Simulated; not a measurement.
# Debugging a many-body input for FeS2 (Marcasite)

Aim: the G0W0 gap of FeS2 (Marcasite). The first input has a fault.

Main program and level: unnamed code; G0W0 on PBE, plane waves, PAW.

In doubt: one-shot GW on d or f shells is unsure, so the values of those runs are not to be relied on.

**1. Starting point**

It takes space group Pnnm (No. 58, orthorhombic). The conventional cell has a = 4.445 Å, b = 5.425 Å, c = 3.386 Å, α = 90.00°, β = 90.00°, γ = 90.00°. Fe has 6 S at 2.24 to 2.25 Å nearest. Nearest to S lie 1 S at 2.21 Å and 3 Fe at 2.24 to 2.25 Å. Farther neighbours and most contacts between anions are not listed.

The cell and positions come from the Crystallography Open Database and are kept as given unless a step says otherwise. The default PAW set here is soft_2. Its files were made with PBE.

**2. First try**

Contents of input.yaml:

```yaml
crystal:
  lattice:
    - [4.4446, 0.0, 0.0]
    - [0.0, 5.4246, 0.0]
    - [0.0, 0.0, 3.3864]
  atoms:
    - { symbol: Fe, position: [0.0, 0.0, 0.0] }
    - { symbol: Fe, position: [0.5, 0.5, 0.5] }
    - { symbol: S, position: [0.2004, 0.3787, 0.0] }
    - { symbol: S, position: [0.7996, 0.6213, 0.0] }
    - { symbol: S, position: [0.7004, 0.1213, 0.5] }
    - { symbol: S, position: [0.2996, 0.8787, 0.5] }
kpoints:
  mp_grid: { grid: [4, 2, 4] }
hamiltonian:
  xc: pbe
scf:
  occupations: { method: fixed }
gw:
  n_empty_bands: 86
  ecut_chi: 60
  qp_bands: [v2, c2]
  qp_kpoints: band_edges
  screening: { model: contour_deformation }
  nbands: 50
```

The run is started by

```
$ dft run input.yaml --threads 3 --pin off --max-ram 92160MiB --backend cpu --events-out ev --progress --plain --runs-dir out
```

Numbers of over 12 decimals in the logs are rounded to 6 here.

The program printed:

```text
Error: YAML parse error: error: line 25 column 3: unknown field `nbands`, expected one of n_empty_bands, n_guard_bands, ecut_chi, ecutfock_ratio, q_mesh, qp_bands, qp_kpoints, plasmon_pole_fit_frequency, screening, pair_densities, static_remainder, bse
  --> <input>:25:3
   |
23 |   qp_kpoints: band_edges
24 |   screening: { model: contour_deformation }
25 |   nbands: 50
   |   ^ unknown field `nbands`, expected one of n_empty_bands, n_guard_bands, ecut_chi, ecutfock_ratio, q_mesh, qp_bands, qp_kpoints, plasmon_pole_fit_frequency, screening, pair_densities, static_remainder, bse
```

The job ended after 0.07 s (3 threads of AMD EPYC 7R13 (Zen 3), shared host; peak memory 0.027 GiB).

**Diagnosis.**

The program refused the input before any cycle.

The program's message: “Error: YAML parse error: error: line 25 column 3: unknown field `nbands`, expected one of n_empty_bands, n_guard_bands, ecut_chi, ecutfock_ratio, q_mesh, qp_bands, qp_kpoints, plasmon_pole_fit_frequen …”

The fault: a keyword of another program. The key belongs to another code's input; here the screening cutoff is gw.ecut_chi and the count of bands gw.n_empty_bands.

**3. A better input**

Now the one-shot GW correction: screening in the RPA, then the self-energy of the levels asked for.

input.yaml, as its differences from that of step 2:

```diff
@@ -13,3 +13,3 @@
 kpoints:
-  mp_grid: { grid: [4, 2, 4] }
+  mp_grid: { grid: [4, 4, 4] }
 hamiltonian:
@@ -24,2 +24 @@
   screening: { model: contour_deformation }
-  nbands: 50
```

The run is started by

```
$ dft run input.yaml --threads 3 --pin off --max-ram 92160MiB --backend cuda --events-out ev --progress --plain --runs-dir out --devices 1 --max-vram 13GiB
```

The program printed:

```text
GPUs: using 1 of 1 available (devices: 1).
[...]
device memory: the entry about to start is reckoned to put 1.1 GiB on a device that reports 36.1 GiB free (of which the cap on the GPU budget leaves the run 13.0 GiB)
GPU FFT provider: cuFFT
GPU libraries: cuBLAS 13.8.2, cuFFT 12.4.0, cuSOLVER 12.3.4
Crystal: 6 atoms, lattice volume = 81.647 Å³
Basis set: ecut = 420 eV, 1607 PW (Γ)
Bands: 34, of which v1, the nominal top of the filled ones, is band 28 counted from 1 (27 counted from 0)
Symmetry: 8 space group operations
[...]
k-points: 27 of 64
[...]
GPU buffer pool allocated for 28800 grid points (all kernels)
GPU transforms: local potential and band sums: pruned to the plane-wave sphere, on 30×40×24
[...]
SCF iter   1: F=—  HF=-12572.392679 eV  |F-HF|=—  |Δ(HF+E_count)|=         —  Δρ=5.94e-3  dr2=8.93e-3  ethr=1.77e-3  ⟨swp⟩=4.8  Hψ=3294  notcnv=0  defer=95
[...]
1    29     14.0615   -23.9823    -3.8980   -29.0941  0.6821    15.3243    15.2753  root
     1    30     14.1635   -21.7924    -4.0161   -26.9086  0.6891    15.3191    15.2638  root
[...]
3    30     13.7590   -24.3026    -3.3089   -28.7747  0.6897    14.9932    14.9222  root ?
[...]
16    29     13.7827   -22.8351    -3.8456   -27.8802  0.6906    15.0282    14.9822  root ?
    16    30     13.7827   -22.8351    -3.8456   -27.8802  0.6906    15.0282    14.9822  root ?
[...]
19    29     13.5841   -21.9700    -3.9430   -27.0769  0.6977    14.8192    14.7479  root ?
    19    30     13.5841   -21.9700    -3.9430   -27.0769  0.6977    14.8192    14.7479  root ?
[...]
26    27     12.1639   -36.1849     6.8262   -30.1514  0.6429    12.9364    12.9566  root
    26    28     12.1639   -36.1849     6.8262   -30.1514  0.6429    12.9364    12.9566  root
    26    29     14.1780   -15.4124    -3.3832   -19.5476  0.7332    14.9450    14.9300  root
    26    30     14.1780   -15.4124    -3.3832   -19.5476  0.7332    14.9450    14.9300  root
[key lines of the parts left out:]
SCF converged after 8 iterations
Free energy (F): -12572.389823 eV
Fermi energy:    12.475296 eV
```

The job ended after 12 s (1 × NVIDIA H100 80GB HBM3 (shared by 6 runs) with 3 threads; peak memory 1.2 GiB; 15 s of CPU time).

Reading the cycles: dr2 is the Hartree energy of the density residual (eV), the measure of convergence; HF is the Harris–Foulkes estimate of the energy, which meets the free energy F at convergence.

This step gave:

| Item | Value |
| --- | --- |
| bands summed | 114 |
| RPA ε∞ on this mesh (eigenvalues) | 18.97, 20.08, 21.42 |
| plane waves in the screening matrix | 83 |
| q-points in the mesh | 64 |
| G0W0 gap on the mesh | 1.087 eV |
| k of the valence top | 0.25, 0, 0.25 |
| k of the conduction bottom | 0, 0, 0 |
| starting gap on the mesh | 0.8874 eV |
| Z at the valence top | 0.6709 |
| Z at the conduction bottom | 0.7593 |
| least direct G0W0 gap on the computed points | 1.329 eV |

The gap on the mesh goes from 0.89 eV to 1.09 eV, a correction of +0.20 eV, though a band edge has moved to another state.

**4. Summary of results**

- first try: refused after 0.07 s
- better run: G0W0 gap on the mesh 1.09 eV (4×4×4 mesh, 86 empty bands, screening to 60 eV)

In words: The second run differs in: mesh and nbands. Bands and cutoff are finite, so the gap is not at the basis limit. The miss can reach some tenths of an eV and take either sign; the mesh is an error of its own. The 4×4×4 mesh is coarse for this cell (its supercell is 14 Å along the shortest edge). The RPA ε∞ on it, from the PBE start, is 18.97, 20.08 and 21.42; such meshes misread the long-range screening, most where the gap is narrow. The runs have no spin polarisation. For a closed low-spin shell that is the natural state; where a d or f shell is open it is a constraint, and the gap is then not the crystal's own. With d states at the gap, one-shot GW leans hard on its start.

[Paths, hosts, dates, memory and timing lines, banners, echoed tables and standing remarks are left out of the program output.]

[Logs are printed without paths, hosts, clocks, repeated set-up lines and the standing remarks that a program may print on its own settings, such as how far it seeks lower states.]

[Runs of the session that timed out or met a known fault of the program may be left out.]

[Cells called generated may have been cut or substituted from an entry of the Crystallography Open Database or the Materials Project.]

[Hosts, paths, dates, database ids (printed as entryN), source tags and the programs' standing remarks are cut or masked in the printed files.]
